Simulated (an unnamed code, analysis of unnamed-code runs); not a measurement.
## H adatom (on top) on monolayer BiBr3

What does the H adatom (on top) do on monolayer BiBr3: height, moment, energy and levels? Model: a cell of 32 host atoms with 1 H put in.

Main program and level: unnamed code; plane-wave PAW DFT, PBE; supercells relaxed in a periodic cell with vacuum, the primitive cell and the final single points with the Coulomb interaction cut along the normal.

### Step 1. Starting point

The cell holds 33 atoms: 8 Bi, 24 Br and 1 H. Its edges and angles: a = 14.792 Å, b = 14.792 Å, c = 39.000 Å, α = 90.0°, β = 90.0°, γ = 120.0°. It derives from BiBr3 (BiBr3 monolayer (from C2/m)), repeated 2×2×1. Vacuum lies along c. Nearest the centre at fractional (0.678, 0.359, 0.579): H33 at 0.00 Å, Br20 at 1.41 Å, Bi25 at 3.84 Å, Bi18 at 3.92 Å, Br29 at 4.26 Å, Br11 at 4.27 Å, Br27 at 4.34 Å, Br5 at 4.42 Å.

As a file:

```xyz
33
Lattice="14.7922 -0.0106 0.0000 -7.3808 12.8192 0.0000 0.0000 0.0000 39.0000" Properties=species:S:1:pos:R:3
Bi    4.9677    0.0611   19.5000
Bi   -2.4227    4.3374   19.5000
Br   -0.0645   -0.1115   21.1808
Br   -0.0580    4.5113   21.1801
Br    3.9401    2.1979   21.1801
Br    2.6096    4.5100   17.8192
Br    6.0011    2.1953   17.8199
Br   -1.0873    6.2968   17.8199
Bi    1.2773    6.4707   19.5000
Bi   -6.1131   10.7470   19.5000
Br   -3.7549    6.2981   21.1808
Br   -3.7484   10.9209   21.1801
Br    0.2497    8.6075   21.1801
Br   -1.0808   10.9196   17.8192
Br    2.3107    8.6049   17.8199
Br   -4.7777   12.7064   17.8199
Bi   12.3638    0.0558   19.5000
Bi    4.9734    4.3321   19.5000
Br    7.3316   -0.1168   21.1808
Br    7.3381    4.5060   21.1801
Br   11.3362    2.1926   21.1801
Br   10.0057    4.5047   17.8192
Br   13.3972    2.1900   17.8199
Br    6.3088    6.2915   17.8199
Bi    8.6734    6.4654   19.5000
Bi    1.2830   10.7417   19.5000
Br    3.6412    6.2928   21.1808
Br    3.6477   10.9156   21.1801
Br    7.6458    8.6022   21.1801
Br    6.3153   10.9143   17.8192
Br    9.7068    8.5996   17.8199
Br    2.6184   12.7011   17.8199
H     7.3769    4.5905   22.5916
```

The cell's shortest repeat is 14.8 Å.

### Step 2. The perfect sheet

One layer is cut from the bulk crystal and relaxed, atoms and in-plane cell, with the Coulomb interaction cut along the normal so that the layer doesn't feel its images.

Input file cell/input.yaml:

```yaml
crystal:
  lattice:
    - [7.237036, 0.0, 0.0]
    - [-3.606545, 6.274355, 0.0]
    - [0.0, 0.0, 27.383266]
  atoms:
    - { symbol: Bi, position: [0.6683996, 0.0183996, 0.5] }
    - { symbol: Bi, position: [0.0183996, 0.6683996, 0.5] }
    - { symbol: Br, position: [0.0, 0.0, 0.5472681] }
    - { symbol: Br, position: [0.355313, 0.717313, 0.5617762] }
    - { symbol: Br, position: [0.717313, 0.355313, 0.5617762] }
    - { symbol: Br, position: [0.6867993, 0.6867993, 0.4527319] }
    - { symbol: Br, position: [0.9694863, 0.3314863, 0.4382238] }
    - { symbol: Br, position: [0.3314863, 0.9694863, 0.4382238] }
  periodic: [true, true, false]
basis:
  ecutwfc: 420
  xc_grid: 2
hamiltonian:
  xc: pbe
kpoints:
  mp_grid: { grid: [6, 6, 1] }
scf:
  occupations: { method: fermi_dirac, width: 0.02 }
  max_iter: 60
relax:
  f_tol: 0.005
  max_steps: 60
  cell: {}
output:
  forces: true
checkpoint:
  write: "../cell.run"
  compress: false
  write_wavefunctions: false
  write_every: 100000
```

Run with:

```console
$ dft run input.yaml --threads 4 --pin off --max-ram 10362MiB --backend cpu --events-out ev --progress --plain --runs-dir out
```

Numbers of over 12 decimals in the logs are rounded to 6 here.

Log:

```text
[... repeated set-up lines and file paths are left out, and long positions are rounded to six places ...]
Warning: crystal.periodic: the lattice vector that does not repeat stood 0.000° off the slab's normal, 27.383 Å along it as the deck builds it. [...]
crystal.periodic: the lattice vector that does not repeat stood 0.000° off the slab's normal, 27.383 Å along it as the deck builds it. [...]
Engine: dft, x86_64-unknown-linux-gnu
Pseudopotentials: kind: paw
Pseudopotential: Bi, paw, valence charge 15, recommended cutoff 420 eV (normal), Bi.paw
Pseudopotential: Br, paw, valence charge 7, recommended cutoff 420 eV (normal), Br.paw
Functional definition: PBE
  parameter kappa = 0.804
  parameter beta = 0.066725
  exchange = pbe_x(kappa = kappa, mu = beta*pi^2/3)
  correlation = pbe_c(beta = beta)
Crystal: 8 atoms, lattice volume = 1387.957 Å³
Basis set: ecut = 420 eV, 27059 PW (Γ), exchange–correlation on 100×100×432 points (8 copies of the dense FFT grid, shifted against one another)
Bands: 44, of which v1, the nominal top of the filled ones, is band 36 counted from 1 (35 counted from 0)
Symmetry: 4 space group operations
Space group: C2/m (ITA 12), of the structure as read, at distance tolerance 1.1e-4 Å
k-points: 13 of 36
Non-local potential: Bi, projectors of the file, l = 0: 2, l = 1: 2, l = 2: 2, l = 3: 2
Non-local potential: Br, projectors of the file, l = 0: 2, l = 1: 2, l = 2: 2
PAW form: soft (Blöchl's): semilocal exchange-correlation on the pseudo side does not see the compensation charge
PAW one-centre angular grid: Bi, 590 points (default); XC on 64 Gauss nodes
PAW one-centre angular grid: Br, 110 points (default); XC on 64 Gauss nodes
Initial density: superposition of atomic densities (neutral atoms: chi_scale 0, normalization atom), corrected by the library's trained network
Initial wavefunctions: pseudopotential atomic-orbital guess
Functional: x = pbe(κ = 0.804, μ = 0.219515), c = pbe(β = 0.066725)
SCF iter   1: F=—  HF=-41497.830603 eV  |F-HF|=—  |Δ(HF+E_count)|=         —  Δρ=3.97e-4  dr2=1.87e-3  ethr=1.77e-3  ⟨swp⟩=18.8  Hψ=4069  notcnv=0
preconditioner: auto → Resta (q_TF=auto, 1.666 Å⁻¹)  ε∞=1.5  [insulator: Δε(μ)=2.892 eV  Ē_g=9.749 eV  σ=0.020 eV  W_gap=1.00  n_scr=94 (ndim 8)  ℏωp=7.2 eV  f_vac=0.771  D(μ)=0.00/eV (n_scr^D=0)  ε∞_Penn≈1.5  vacuum switching on, ρ_ref=6.9e-3 e/Å³]
SCF iter   2: F=—  HF=-41497.832091 eV  |F-HF|=—  |Δ(HF+E_count)|=   1.49e-3  Δρ=2.05e-4  dr2=5.71e-4  ethr=2.60e-6  ⟨swp⟩=3.3  Hψ=1765  notcnv=0  defer=26
SCF iter   3: F=—  HF=-41497.832947 eV  |F-HF|=—  |Δ(HF+E_count)|=   8.56e-4  Δρ=1.04e-4  dr2=4.33e-4  ethr=7.93e-7  ⟨swp⟩=2.2  Hψ=1036  notcnv=0  defer=26
[...]
relax step   7: F+E_penalty+E_count = -41498.33874740 eV  Δ(F+E_penalty+E_count) = -1.094e-3 eV  max|allowed force component| = 3.144e-4 eV/Å  Δτ_max = 0.0000 Å  P = -0.003 N/m  Ω = 1448.447 Å³  fix = [c, alpha, beta]  reactions: c -0.000 N/m; alpha -0.000, beta -0.000 N/m/rad  stress off target by 4.84e-3 N/m on what of the cell is left free  SCF on the basis re-selected at this cell (its energy is not comparable with the rows above)  (7 SCF iters)
basis re-selected at this cell: Δ(F+E_penalty+E_count) = -1.094e-3 eV, ΔP = -0.003 N/m vs the last step (what re-selecting the basis moved, of the pressure what is left beyond the Pulay correction that the steps carried, after the strain that the cell walked [...]
SCF converged after 7 iterations
Free energy (F): -41498.338747 eV
Harris-Foulkes:  -41498.338747 eV  (|F-HF|=2.52e-9)
Internal energy: -41498.338747 eV  (E = F + TS)
E sigma→0 (E₀):  -41498.338747 eV
Fermi energy:    -5.770698 eV
--- Per-component energies (eV) ---
  E_band       = -1203.202813
  E_kinetic    = 1394.372489
  E_local      = -65361.426382  (includes V_loc(G=0)·N_el)
  E_nonlocal   = 1547.064350
  E_hartree    = 31381.646379
  E_xc         = -1886.379213
  E_vxc        = -904.911595  (∫ρ·V_xc dr)
  E_paw        = -34805.388489  (= ΣΔE_a)
  E_vpaw       = -641.593438  (= ΣTr[D̂ρ^β])
  E_aug_tail   = -0.000896  (compensation charges beyond the density's cutoff)
  E_ewald      = 26231.773017
  E_smearing   = -0.000000  (= −TS)
  E_closure    = -0.000000  (closes the sum)
  Σ components = -41498.338747   (vs F -41498.338747, Δ=0.00e0)
--- Forces (eV/Å), atoms counted from 1 ---
  atom   1  Bi    -0.00001383     0.00000800     0.00000000
  atom   2  Bi     0.00001383    -0.00000800    -0.00000000
  atom   3  Br    -0.00001474    -0.00002548    -0.00031436
  atom   4  Br     0.00015722     0.00014554     0.00001477
  atom   5  Br     0.00004783     0.00020883     0.00001477
  atom   6  Br     0.00001474     0.00002548     0.00031436
  atom   7  Br    -0.00004783    -0.00020883    -0.00001477
  atom   8  Br    -0.00015722    -0.00014554    -0.00001477
  max |Σ_I F_I| component: 0.00e0 eV/Å
--- 2D stress c σ (N/m, compression-positive) ---
       -0.001955      -0.001670      -0.000000
       -0.001670      -0.003875      -0.000000
       -0.000000      -0.000000      -0.000000
  P = ½ c Tr σ = -0.0029 N/m
--- Relaxed structure (6 steps of the walk, 6 accepted, 1 SCFs on fresh bases) ---
  F+E_penalty+E_count = -41498.33874740 eV   max|allowed force component| = 3.144e-4 eV/Å   (the final SCF, on the basis selected at the relaxed cell)
  cell:  # Å, volume = 1448.4471 Å³
    - [7.396103, -0.00529545, 0]
    - [-3.690407, 6.409623, 0]
    - [0, 0, 30.566536]
  atoms:
    - { symbol: Bi, position: [0.676706, 0.010093, 0.447929] }
    - { symbol: Bi, position: [0.010093, 0.676706, 0.447929] }
    - { symbol: Br, position: [-0.017409, -0.017409, 0.502917] }
    - { symbol: Br, position: [0.343484, 0.704115, 0.502894] }
    - { symbol: Br, position: [0.704115, 0.343484, 0.502894] }
    - { symbol: Br, position: [0.704208, 0.704208, 0.392940] }
    - { symbol: Br, position: [0.982684, 0.343315, 0.392964] }
    - { symbol: Br, position: [0.343315, 0.982684, 0.392964] }
```

The job ended after 80 s (4 threads of Intel Xeon Platinum 8488C (Sapphire Rapids), shared host; peak memory 2.4 GiB; 4.8 min of CPU time).

The in-plane vectors went from 7.237 and 7.237 Å, as in the bulk, to 7.396 and 7.396 Å; the layer is 3.36 Å thick between its outer atoms.

### Step 3. Does the sheet stay flat and symmetric?

The defect-free supercell is relaxed from atoms displaced by 0.08 Å at random. A buckling or a charge-density wave of the sheet itself would otherwise be counted to the defect.

Input file pristine.relax/input.yaml:

```yaml
crystal:
  lattice:
    - [14.7922067662, -0.0105909095, 0.0]
    - [-7.3808131494, 12.8192468747, 0.0]
    - [0.0, 0.0, 15.0]
  atoms:
    - { symbol: Bi, position: [0.3383531314, 0.0050465061, 0.5] }
    - { symbol: Bi, position: [0.0050465061, 0.3383531314, 0.5] }
    - { symbol: Br, position: [-0.0087045034, -0.0087045034, 0.612054148] }
    - { symbol: Br, position: [0.1717419856, 0.3520574988, 0.6120063323] }
[... 22 atom lines left out ...]
    - { symbol: Br, position: [0.4912954966, 0.4912954966, 0.612054148] }
    - { symbol: Br, position: [0.6717419856, 0.8520574988, 0.6120063323] }
    - { symbol: Br, position: [0.8520574988, 0.6717419856, 0.6120063323] }
    - { symbol: Br, position: [0.8521041409, 0.8521041409, 0.387945852] }
    - { symbol: Br, position: [0.9913421387, 0.6716576519, 0.3879936677] }
    - { symbol: Br, position: [0.6716576519, 0.9913421387, 0.3879936677] }
basis:
  ecutwfc: 420
  xc_grid: 2
hamiltonian:
  xc: pbe
kpoints:
  mp_grid: { grid: [1, 1, 1] }
scf:
  occupations: { method: fermi_dirac, width: 0.01 }
  max_iter: 60
output:
  forces: true
relax:
  f_tol: 0.015
  max_steps: 100
  random_displacement: { amplitude: 0.08, seed: 1015 }
```

Log:

```text
[...]
Crystal: 32 atoms, lattice volume = 2843.202 Å³
Basis set: ecut = 420 eV, 55537 PW (Γ), exchange–correlation on 200×200×216 points (8 copies of the dense FFT grid, shifted against one another)
Bands: 176, of which v1, the nominal top of the filled ones, is band 144 counted from 1 (143 counted from 0)
Symmetry: 1 space group operations
k-points: 1
[...]
SCF iter   1: F=—  HF=-165993.008296 eV  |F-HF|=—  |Δ(HF+E_count)|=         —  Δρ=5.33e-4  dr2=1.37e-2  ethr=1.77e-3  ⟨swp⟩=8.0  Hψ=841  notcnv=0  defer=7
[...]
SCF iter   6: F=-165993.014416 eV  HF=-165993.014416 eV  |F-HF|=2.87e-7  |Δ(HF+E_count)|=   3.14e-6  Δρ=5.08e-6  dr2=1.87e-6  ethr=1.92e-9  ⟨swp⟩=3.0  Hψ=584  notcnv=0
SCF 1 converged in 6 iterations: F = -165993.014416 eV  dr2 = 1.87e-6
[...]
- { symbol: Br, position: [-0.009125, -0.009549, 0.612803] }
    - { symbol: Br, position: [0.172015, 0.351106, 0.611752] }
    - { symbol: Br, position: [0.353229, 0.171642, 0.612307] }
    - { symbol: Br, position: [0.353346, 0.352197, 0.388116] }
    - { symbol: Br, position: [0.491555, 0.171349, 0.388013] }
    - { symbol: Br, position: [0.172500, 0.490204, 0.387744] }
    - { symbol: Bi, position: [0.338859, 0.504430, 0.500191] }
    - { symbol: Bi, position: [0.005401, 0.838075, 0.500808] }
    - { symbol: Br, position: [-0.007739, 0.490700, 0.611576] }
    - { symbol: Br, position: [0.172367, 0.852314, 0.612529] }
[...]
- { symbol: Bi, position: [0.838290, 0.004323, 0.500325] }
    - { symbol: Bi, position: [0.506080, 0.338199, 0.500267] }
[...]
- { symbol: Bi, position: [0.839262, 0.504738, 0.499871] }
    - { symbol: Bi, position: [0.504800, 0.837580, 0.500103] }
[...]
- { symbol: Br, position: [0.852989, 0.670897, 0.612544] }
    - { symbol: Br, position: [0.852152, 0.851280, 0.388759] }
    - { symbol: Br, position: [0.991990, 0.671825, 0.388339] }
    - { symbol: Br, position: [0.671737, 0.990326, 0.388147] }
[key lines of the parts left out:]
SCF converged after 6 iterations
Free energy (F): -165993.361583 eV
Fermi energy:    -1.925593 eV
```

Elapsed: 27 s, on 4 threads; peak memory 2.1 GiB; 1.7 min of CPU time.

At the zone centre alone the symmetric supercell lies within 1 meV an atom of the primitive cell's dense mesh.

It returns to the energy of the symmetric cell, so the symmetric sheet is kept as the host.

### Step 4. Band edges against the vacuum level

With the interaction cut along the normal, the potential far from the sheet is the zero of energy, so band edges and defect states of different cells share one scale, as long as a cell has no dipole along the normal.

Input file host/input.yaml:

```yaml
crystal:
  lattice:
    - [7.3961033831, -0.0052954548, 0.0]
    - [-3.6904065747, 6.4096234374, 0.0]
    - [0.0, 0.0, 39.0]
  atoms:
    - { symbol: Bi, position: [0.6767062628, 0.0100930122, 0.5] }
    - { symbol: Bi, position: [0.0100930122, 0.6767062628, 0.5] }
    - { symbol: Br, position: [-0.0174090067, -0.0174090067, 0.5430977492] }
    - { symbol: Br, position: [0.3434839711, 0.7041149976, 0.5430793586] }
    - { symbol: Br, position: [0.7041149976, 0.3434839711, 0.5430793586] }
    - { symbol: Br, position: [0.7042082817, 0.7042082817, 0.4569022508] }
    - { symbol: Br, position: [0.9826842774, 0.3433153039, 0.4569206414] }
    - { symbol: Br, position: [0.3433153039, 0.9826842774, 0.4569206414] }
  periodic: [true, true, false]
basis:
  ecutwfc: 420
  xc_grid: 2
hamiltonian:
  xc: pbe
kpoints:
  mp_grid: { grid: [2, 2, 1] }
  band_path: { path: [VBM, CBM], npoints: 1 }
scf:
  occupations: { method: fixed }
  max_iter: 60
output:
  forces: true
  eigenvalues: true
  write_potential: true
  volumetric_format: npy
```

Log:

```text
[...]
Crystal: 8 atoms, lattice volume = 1848.081 Å³
Basis set: ecut = 420 eV, 36219 PW (Γ), exchange–correlation on 100×100×540 points (8 copies of the dense FFT grid, shifted against one another)
Bands: 44, of which v1, the nominal top of the filled ones, is band 36 counted from 1 (35 counted from 0)
Symmetry: 4 space group operations
[...]
k-points: 3 of 4
[...]
SCF iter   1: F=—  HF=-41498.334475 eV  |F-HF|=—  |Δ(HF+E_count)|=         —  Δρ=3.07e-4  dr2=2.16e-3  ethr=1.77e-3  ⟨swp⟩=7.3  Hψ=550  notcnv=0  defer=17
[...]
SCF iter   6: F=-41498.340404 eV  HF=-41498.340404 eV  |F-HF|=3.33e-8  |Δ(HF+E_count)|=   8.54e-7  Δρ=1.47e-6  dr2=4.66e-8  ethr=1.39e-10  ⟨swp⟩=47.7  Hψ=1764  notcnv=0
SCF 1 converged in 6 iterations: F = -41498.340404 eV  dr2 = 4.66e-8
[...]
NSCF: frozen V_eff on 13 k-points
[...]
WARN: The output density's exchange-correlation potential varies sharply where the density is thin. Do not read a vacuum level from v_tot or v_xc, or from such a field of the output density. [...]
SCF converged after 6 iterations
Free energy (F): -41498.340404 eV
[...]
Internal energy: -41498.340404 eV  (E = F + TS)
E sigma→0 (E₀):  -41498.340404 eV
Fermi energy:    -7.308037 eV
[...]
--- Forces (eV/Å), atoms counted from 1 ---
  atom   1  Bi    -0.00002579     0.00001492     0.00000000
  atom   2  Bi     0.00002579    -0.00001492     0.00000000
  atom   3  Br    -0.00251578    -0.00434787    -0.00699046
  atom   4  Br    -0.00235342     0.00447421    -0.00666614
  atom   5  Br     0.00505186     0.00018934    -0.00666614
  atom   6  Br     0.00251578     0.00434787     0.00699046
  atom   7  Br    -0.00505186    -0.00018934     0.00666614
  atom   8  Br     0.00235342    -0.00447421     0.00666614
  max |Σ_I F_I| component: 1.73e-18 eV/Å
--- Band table (eV) ---
[...]
[... further k-points left out ...]
```

Run time: 30 s. Hardware: 4 threads; peak memory 2.3 GiB.

The band edges were searched for over the zone, on the density of this mesh. The valence top lies 7.30 eV and the conduction bottom 4.31 eV below the vacuum level: a gap of 2.99 eV.

(Part 1 of 3 ends here.)

[Logs are printed without paths, hosts, clocks, repeated set-up lines and the standing remarks that a program may print on its own settings, such as how far it seeks lower states.]

[Hosts, paths, dates, database ids (printed as entryN), source tags and the programs' standing remarks are cut or masked in the printed files.]

[Maps of the electrostatic potential energy from the unnamed code leave out the sawtooth potential of an applied field or a dipole correction, so their vacuum need not be flat.]
